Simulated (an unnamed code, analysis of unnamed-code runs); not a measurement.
# Charge state −1 of NV in C (Fd-3m)

One charge state (−1) of a complex in C (Fd-3m), run in a cell of 216 host atoms with 1 site emptied and 1 N put on a site of the host.

Method: plane-wave PAW DFT, PBE; relaxation and single points of a defect supercell at fixed charge in a uniform background, in the unnamed code.

### 1. The starting structure

The cell holds 215 atoms: 214 C and 1 N. Its edges and angles: a = 10.715 Å, b = 10.715 Å, c = 10.715 Å, α = 90.0°, β = 90.0°, γ = 90.0°. It derives from C (space group Fd-3m). Nearest the centre at fractional (0.375, 0.375, 0.375): N105 at 0.77 Å, C16 at 1.95 Å, C78 at 1.95 Å, C31 at 1.95 Å, C106 at 1.95 Å, C108 at 1.95 Å, C107 at 1.95 Å, C35 at 2.64 Å. The cell carries charge −1.

Known beforehand: the electronic dielectric constant, 5.85, and the static one, 5.85, computed on the host (DFPT, PBE).

The cell's shortest repeat is 10.7 Å.

The run is spin-polarised, with the moment locked to 2 μB.

### 2. Relaxing the atoms, PBE

Random displacements of about 0.05 Å break the site symmetry at the start, so that the relaxation can reach a distorted minimum if there is one. Forces are taken at the zone centre alone. The cell holds 1 electron more than the neutral one, with a uniform background that keeps it neutral on the whole. The moment is locked at 2 μB to get this spin state; other moments, where tried, are runs of their own.

qm1_M2.relax_smeared/input.yaml

```yaml
crystal:
  lattice:
    - [3.57156234, 0.0, 0.0]
    - [0.0, 3.57156234, 0.0]
    - [0.0, 0.0, 3.57156234]
  atoms:
    - { symbol: C, position: [0.0, 0.0, 0.0] }
    - { symbol: C, position: [0.0, 0.5, 0.5] }
    - { symbol: C, position: [0.5, 0.0, 0.5] }
    - { symbol: C, position: [0.5, 0.5, 0.0] }
    - { symbol: C, position: [0.25, 0.25, 0.25] }
    - { symbol: C, position: [0.25, 0.75, 0.75] }
    - { symbol: C, position: [0.75, 0.25, 0.75] }
    - { symbol: C, position: [0.75, 0.75, 0.25] }
  supercell: [3, 3, 3]
  defects: [{ vacancy: 108 }, { substitution: { at: 104, symbol: "N" } }]
total_charge: -1
basis:
  ecutwfc: 420
  xc_grid: 2
hamiltonian:
  xc: pbe
kpoints:
  mp_grid: { grid: [1, 1, 1] }
magnetization:
  spin_polarized: true
  initial_magnetization: 2
  spin_locking: { lock_magnetization: hard }
scf:
  occupations: { method: fermi_dirac, width: 0.01 }
  max_iter: 60
output:
  forces: true
  charged_corrections:
    epsilon: 5.85
    static_epsilon: 5.85
    defect_position: [0.375, 0.375, 0.375]
relax:
  f_tol: 0.01
  max_steps: 80
  random_displacement: { amplitude: 0.05, seed: 8696 }
checkpoint:
  write: "../qm1_M2.relax_smeared.run"
  compress: false
  write_wavefunctions: true
  write_every: 100000
```

On the command line:

```bash
dft run input.yaml --threads 12 --pin off --max-ram 56524MiB --backend cuda --events-out ev --progress --plain --runs-dir out
```

Numbers of over 12 decimals in the logs are rounded to 6 here.

What it wrote:

```text
[... repeated set-up lines and file paths are left out, and long positions are rounded to six places ...]
Engine: dft, aarch64-unknown-linux-gnu
Pseudopotentials: kind: paw
Pseudopotential: C, paw, valence charge 4, recommended cutoff 420 eV (normal), C.paw
Pseudopotential: N, paw, valence charge 5, recommended cutoff 420 eV (normal), N.paw
Functional definition: PBE
  parameter kappa = 0.804
  parameter beta = 0.066725
  exchange = pbe_x(kappa = kappa, mu = beta*pi^2/3)
  correlation = pbe_c(beta = beta)
[...]
Crystal: 215 atoms, lattice volume = 1230.094 Å³
Basis set: ecut = 420 eV, 23871 PW (Γ), exchange–correlation on 144×144×144 points (8 copies of the dense FFT grid, shifted against one another)
Bands: 647, of which v1, the nominal top of the filled ones, is band 431 counted from 1 (430 counted from 0)
Symmetry: 1 space group operations
k-points: 1
Non-local potential: C, projectors of the file, l = 0: 2, l = 1: 2, l = 2: 1
Non-local potential: N, projectors of the file, l = 0: 2, l = 1: 2, l = 2: 1
PAW form: soft (Blöchl's): semilocal exchange-correlation on the pseudo side does not see the compensation charge
PAW one-centre angular grid: C, 110 points (default); XC on 64 Gauss nodes
PAW one-centre angular grid: N, 110 points (default); XC on 64 Gauss nodes
Initial density: superposition of atomic densities (chi_scale 0.1, normalization cell, long waves kept (reshape's long-wave potential 0.20 eV rms))
Starting moments: Σ|m| = 2 μB on 215 of 215 sites
Initial wavefunctions: pseudopotential atomic-orbital guess
[...]
Functional: x = pbe(κ = 0.804, μ = 0.219515), c = pbe(β = 0.066725)
SCF iter   1: F=—  HF=-54076.119549 eV  |F-HF|=—  |Δ(HF+E_count)|=         —  Δρ=7.06e-2 (↑7.06e-2 ↓7.03e-2)  dr2=1.73e2  dr2_m=6.66e-1  M=2.000 μB ∫|m|=2.006 μB  β_m=0.30  ethr=3.10e-3  ⟨swp⟩=5.0  Hψ=5282  notcnv=0  defer=218
preconditioner: auto → Resta (q_TF=auto, 2.571 Å⁻¹)  ε∞=4.4  [insulator: Δε(μ)=0.685 eV  Ē_g=16.951 eV  σ=0.010 eV  W_gap=1.00  n_scr=364 (ndim 8)  ℏωp=31.1 eV  f_vac=0.000  D(μ)=0.00/eV (n_scr^D=0)  ε∞_Penn≈4.4]
spin=Collinear: Resta preconditioning applied to the charge; magnetization (m = ρ↑ − ρ↓) channel mixes plain (no charge-response kernel on spin).
SCF iter   2: F=—  HF=-54050.599404 eV  |F-HF|=—  |Δ(HF+E_count)|=    2.55e1  Δρ=5.14e-2 (↑5.14e-2 ↓5.13e-2)  dr2=9.33e1  dr2_m=3.66e-1  M=2.000 μB ∫|m|=2.016 μB  β_m=0.65  ethr=3.10e-3  ⟨swp⟩=3.0  Hψ=2366  notcnv=0  defer=418
[...]
SCF iter   8: F=-54021.621794 eV  HF=-54021.621794 eV  |F-HF|=1.79e-8  |Δ(HF+E_count)|=   4.05e-5  Δρ=7.12e-6 (↑6.93e-6 ↓7.12e-6)  dr2=1.67e-6  dr2_m=4.20e-8  M=2.000 μB ∫|m|=2.183 μB  ethr=2.90e-10  ⟨swp⟩=4.0  Hψ=3124  notcnv=0
SCF 1 converged in 8 iterations: F = -54021.621794 eV  dr2 = 1.67e-6
  greatest PAW one-centre occupation: 0.796 electrons in one spin orbital (limit 2), on the N atom at site 104 (counted from 0), in its partial waves of l = 0
relax step   1: F+E_penalty+E_count = -54021.62179423 eV  Δ(F+E_penalty+E_count) = +0.000e0 eV  max|allowed force component| = 3.202e0 eV/Å  Δτ_max = 0.0000 Å  (8 SCF iters, dr2 threshold 2.50e-6 eV, accepted)
[... the SCF cycles and remarks between the steps are left out from here to the last step ...]
relax step   2: F+E_penalty+E_count = -54031.76866887 eV  Δ(F+E_penalty+E_count) = -1.015e1 eV  max|allowed force component| = 1.958e0 eV/Å  Δτ_max = 0.1218 Å  (6 SCF iters, dr2 threshold 1.00e-4 eV, accepted)
relax step   3: F+E_penalty+E_count = -54034.24535468 eV  Δ(F+E_penalty+E_count) = -2.477e0 eV  max|allowed force component| = 1.074e0 eV/Å  Δτ_max = 0.0724 Å  (6 SCF iters, dr2 threshold 1.00e-4 eV, accepted)
relax step   4: F+E_penalty+E_count = -54034.30157802 eV  Δ(F+E_penalty+E_count) = -5.622e-2 eV  max|allowed force component| = 1.030e-1 eV/Å  Δτ_max = 0.0287 Å  (4 SCF iters, dr2 threshold 1.00e-4 eV, accepted)
relax step   5: F+E_penalty+E_count = -54034.30292264 eV  Δ(F+E_penalty+E_count) = -1.345e-3 eV  max|allowed force component| = 2.221e-2 eV/Å  Δτ_max = 0.0042 Å  (5 SCF iters, dr2 threshold 6.64e-7 eV, accepted)
[...]
SCF 6 converged in 4 iterations: F = -54034.303025 eV  dr2 = 3.99e-8
relax step   6: F+E_penalty+E_count = -54034.30302493 eV  Δ(F+E_penalty+E_count) = -1.023e-4 eV  max|allowed force component| = 2.663e-3 eV/Å  Δτ_max = 0.0014 Å  (4 SCF iters, accepted)
[...]
SCF converged after 4 iterations
[...]
- { symbol: C, position: [0.916989, 0.083392, 0.583267] }
    - { symbol: C, position: [0.916787, 0.250004, 0.416624] }
    - { symbol: C, position: [0.666877, 5.2939654969361904e-5, 0.666687] }
    - { symbol: C, position: [0.666778, 0.166706, 0.833451] }
    - { symbol: C, position: [0.833491, -2.5816029070335665e-5, 0.833302] }
    - { symbol: C, position: [0.833641, 0.166706, 0.666588] }
    - { symbol: C, position: [0.750179, 0.083407, 0.749989] }
    - { symbol: C, position: [0.749963, 0.249957, 0.916900] }
    - { symbol: C, position: [0.916755, 0.083262, 0.916565] }
    - { symbol: C, position: [0.917090, 0.249957, 0.749773] }
    - { symbol: C, position: [0.666428, 0.333411, 0.000482] }
    - { symbol: C, position: [0.667233, 0.499712, 0.166425] }
    - { symbol: C, position: [0.833286, 0.333272, 0.166769] }
    - { symbol: C, position: [0.833671, 0.499851, 5.133562262190561e-6] }
    - { symbol: C, position: [0.750277, 0.416716, 0.083316] }
    - { symbol: C, position: [0.750261, 0.583332, 0.250195] }
    - { symbol: C, position: [0.916787, 0.416535, 0.250093] }
    - { symbol: C, position: [0.916990, 0.583178, 0.083480] }
    - { symbol: C, position: [0.666080, 0.333781, 0.333869] }
    - { symbol: C, position: [0.666624, 0.499981, 0.500069] }
    - { symbol: C, position: [0.833511, 0.333387, 0.499987] }
    - { symbol: C, position: [0.833511, 0.499899, 0.333476] }
    - { symbol: C, position: [0.749834, 0.416775, 0.416863] }
    - { symbol: C, position: [0.750135, 0.583165, 0.583253] }
    - { symbol: C, position: [0.917064, 0.416642, 0.583219] }
    - { symbol: C, position: [0.917064, 0.583130, 0.416731] }
    - { symbol: C, position: [0.667823, 0.333775, 0.667634] }
    - { symbol: C, position: [0.666952, 0.499989, 0.833531] }
    - { symbol: C, position: [0.833772, 0.333387, 0.833582] }
    - { symbol: C, position: [0.833721, 0.499989, 0.666762] }
    - { symbol: C, position: [0.750735, 0.416583, 0.750546] }
    - { symbol: C, position: [0.750241, 0.583297, 0.916797] }
    - { symbol: C, position: [0.916885, 0.416558, 0.916695] }
    - { symbol: C, position: [0.916987, 0.583298, 0.750051] }
    - { symbol: C, position: [0.666877, 0.666599, 0.000142] }
    - { symbol: C, position: [0.666778, 0.833362, 0.166794] }
    - { symbol: C, position: [0.833642, 0.666499, 0.166794] }
    - { symbol: C, position: [0.833492, 0.833213, 6.318698311285034e-5] }
    - { symbol: C, position: [0.750179, 0.749900, 0.083496] }
    - { symbol: C, position: [0.749963, 0.916811, 0.250045] }
[...]
- { symbol: C, position: [0.750736, 0.750458, 0.416672] }
    - { symbol: C, position: [0.750241, 0.916708, 0.583386] }
    - { symbol: C, position: [0.916987, 0.749962, 0.583386] }
    - { symbol: C, position: [0.916884, 0.916606, 0.416647] }
    - { symbol: C, position: [0.666876, 0.666598, 0.666687] }
    - { symbol: C, position: [0.666869, 0.833298, 0.833387] }
    - { symbol: C, position: [0.833577, 0.666591, 0.833387] }
    - { symbol: C, position: [0.833577, 0.833298, 0.666680] }
    - { symbol: C, position: [0.750216, 0.749938, 0.750027] }
    - { symbol: C, position: [0.750146, 0.916641, 0.916730] }
    - { symbol: C, position: [0.916920, 0.749868, 0.916730] }
    - { symbol: C, position: [0.916920, 0.916641, 0.749957] }
```

Wall time 9.3 s (1 × NVIDIA GB200 with 12 threads of Arm Neoverse V2, shared host); peak memory 2.1 GiB.

Relaxation path:

```csv
step,energy less that of the first step (eV),largest force component (eV/Å)
1,0.0000,3.2018
2,-10.1469,1.9584
3,-12.6236,1.0744
4,-12.6798,0.1030
5,-12.6811,0.0222
6,-12.6812,0.0027
```

The atoms that moved most (Å, from the sites as typed, ahead of the random displacement, the mean shift of all atoms taken out):

```csv
atom,dx,dy,dz,length
N105,-0.085,-0.085,-0.085,0.147
C106,-0.039,0.065,0.065,0.101
C107,0.066,-0.039,0.065,0.101
C108,0.066,0.065,-0.039,0.101
C31,0.001,-0.044,0.001,0.044
C16,0.001,0.001,-0.044,0.044
C78,-0.044,0.001,0.001,0.044
C102,0.011,-0.014,0.020,0.027
```

The largest force component ends at 0.0027 eV/Å, within the tolerance of 0.01 eV/Å. The energy fell by 12.68 eV, counted from the randomly displaced start.

The atoms nearest to the centre after the run:

```csv
atom,distance (Å)
N105,0.920
C31,1.933
C16,1.934
C78,1.936
C106,2.044
C108,2.046
C107,2.047
C36,2.613
C35,2.614
C98,2.615
C82,2.616
C99,2.617
C84,2.617
C40,2.619
C39,2.619
C102,2.620
```

### 3. Levels and charges at this geometry

This run also reports how far each state near the gap is spread, and the spin density at the nuclei.

qm1_M2.point/input.yaml

```yaml
crystal:
  checkpoint: "../qm1_M2.relax_smeared.run"
  host: checkpoint
total_charge: -1
basis:
  ecutwfc: 420
  xc_grid: 2
hamiltonian:
  xc: pbe
kpoints:
  mp_grid: { grid: [1, 1, 1] }
magnetization:
  spin_polarized: true
  initial_magnetization: 2
  spin_locking: { lock_magnetization: hard }
scf:
  occupations: { method: fermi_dirac, width: 0.01 }
  max_iter: 60
output:
  forces: true
  eigenvalues: true
  charged_corrections:
    epsilon: 5.85
    static_epsilon: 5.85
    defect_position: [0.375, 0.375, 0.375]
  eigenstates: { localisation: true }
  populations: true
  efg: {}
  band_densities: [{ bands: [v1, v1] }, { bands: [c1, c1] }]
  write_density: true
  write_potential: true
  volumetric_format: npy
checkpoint:
  read: "../qm1_M2.relax_smeared.run"
  write: "../qm1_M2.point.run"
  compress: false
  write_wavefunctions: false
  write_every: 100000
```

What it wrote:

```text
Warning: the atoms were moved onto the symmetric positions of the space group found under crystal.symmetry.tolerance 1.0e-5 (fractional; no operation is sought that the atoms, as they stand in a round [...]
Warning: checkpoint.read: the run can stay near the saved state's solution: 56 site(s) moved relative to the saved geometry (max |Δs| = 7.611e-6 fractional); the SCF starts from the saved state under  [...]
[...]
SCF 1 converged in 3 iterations: F = -54034.303026 eV  dr2 = 9.59e-10
[...]
SCF converged after 3 iterations
[...]
spilling = 0.003602 (of n_electrons = 862.000000)
--- Band densities, each state counted as filled ---
[...]
```

Run time: 7.3 s. Hardware: 1 × NVIDIA GB200 with 12 threads; peak memory 1.8 GiB.

From eigenstates.tsv, first k-point; energies on the run's zero. The participation number counts the atoms that a state is spread over, of 215; bands count from 0.

```csv
spin,band,energy (eV),occupation,participation,largest share on,share
down,424,11.832,1.00,131.5,C115,0.02
down,425,12.132,1.00,9.5,N105,0.30
down,426,13.003,1.00,174.9,C106,0.02
down,427,13.021,1.00,207.2,C108,0.01
down,428,13.021,1.00,207.2,C107,0.01
down,429,14.353,1.00,11.1,N105,0.20
down,430,16.203,0.00,5.9,C107,0.38
down,431,16.203,0.00,5.9,C106,0.31
down,432,17.272,0.00,196.0,C70,0.01
down,433,17.272,0.00,196.0,C166,0.01
down,434,17.297,0.00,192.5,C5,0.01
up,426,12.894,1.00,130.5,N105,0.05
up,427,12.983,1.00,197.1,C107,0.02
up,428,12.983,1.00,197.1,C106,0.02
up,429,13.845,1.00,10.6,N105,0.27
up,430,14.997,1.00,5.7,C107,0.31
up,431,14.997,1.00,5.7,C108,0.39
up,432,17.268,0.00,196.5,C70,0.01
up,433,17.268,0.00,196.5,C166,0.01
up,434,17.286,0.00,192.5,C5,0.01
up,435,17.321,0.00,186.0,C166,0.01
up,436,17.321,0.00,186.0,C207,0.01
```

Under PBE at the zone centre alone, the highest filled state is spin up, spread over 6 of 215 atoms, and the lowest empty one, 1.21 eV above it, is spin down, spread over 6 of 215 atoms.

The largest moments in the atoms' spheres: C106 0.25, C107 0.25, C108 0.25, C59 0.02, C92 0.02, C44 0.02 μB.

Contact couplings A = (2/3) μ0 ge μB gN μN ρs / (2S h), for each element's most abundant magnetic isotope:

```csv
atom,isotope,distance from the centre (Å),contact spin density (e/Å³),A (MHz)
C106,13C,2.04,1.41,117.2
C107,13C,2.05,1.41,117.2
C108,13C,2.05,1.41,117.2
C44,13C,4.07,0.176,14.6
C59,13C,4.07,0.176,14.6
C92,13C,4.07,0.176,14.6
C122,13C,4.07,0.176,14.6
C153,13C,4.07,0.176,14.6
C169,13C,4.07,0.176,14.6
C136,13C,4.46,0.166,13.8
```

From the caveats of place-levels on the PBE run of this state at the zone centre alone, each cut to its opening words:

- charge −1 (2 μB): its only k-point is the zone centre, where a defect's energies can be off by tenths of an eV or more
- charge −1 (2 μB): flagged: stability check not made

### 4. Summary of results

| Quantity | Value |
| --- | --- |
| charge | −1 |
| total moment | 2.00 μB, locked in the input |
| energy gained in the first finished relaxation of this state as set up | 12.68 eV, from the randomly displaced start |
| largest displacement from the ideal sites | 0.15 Å |
| atoms nearest to the centre | N 0.92, C 1.93, C 1.93, C 1.94, C 2.04, C 2.05, C 2.05 Å |
| highest filled state at the first k-point | spin up, spread over 6 of 215 atoms |
| lowest empty state at the first k-point | 1.21 eV above it, spin down, spread over 6 of 215 atoms |
| largest contact hyperfine coupling | 117 MHz (13C, C106) |

In words: At charge −1 the cell relaxes by 12.68 eV from its start (a figure that depends in part on that start) in its first finished relaxation; after the last one (PBE) atoms stand up to 0.15 Å from the ideal sites; at the first k-point the highest filled state is spread over 6 of 215 atoms and the lowest empty one lies 1.21 eV above it. place-levels (PBE) holds charge −1 at 2 μB. The energy fell by 12.681 eV from the randomly displaced start; against the sites as typed, N105 ends farthest off, by 0.15 Å, once the mean shift is taken out. Against a neutral run at the same places, place-levels reads the difference in charge as narrow (1.59 Å where it is widest against the cell, wide from 1.86 Å); the carrier so read can be that of either run. Keep in mind: PBE makes the gap too small and tends to spread out bound carriers.

[Logs are printed without paths, hosts, clocks, repeated set-up lines and the standing remarks that a program may print on its own settings, such as how far it seeks lower states.]

[Hosts, paths, dates, database ids (printed as entryN), source tags and the programs' standing remarks are cut or masked in the printed files.]

[A defect's name tells the site on which it was built; relaxed atoms can leave that site.]

[For some hosts the program warned that the k-mesh of the response run may be too coarse for force constants and the static dielectric constant; such warnings are not shown here.]
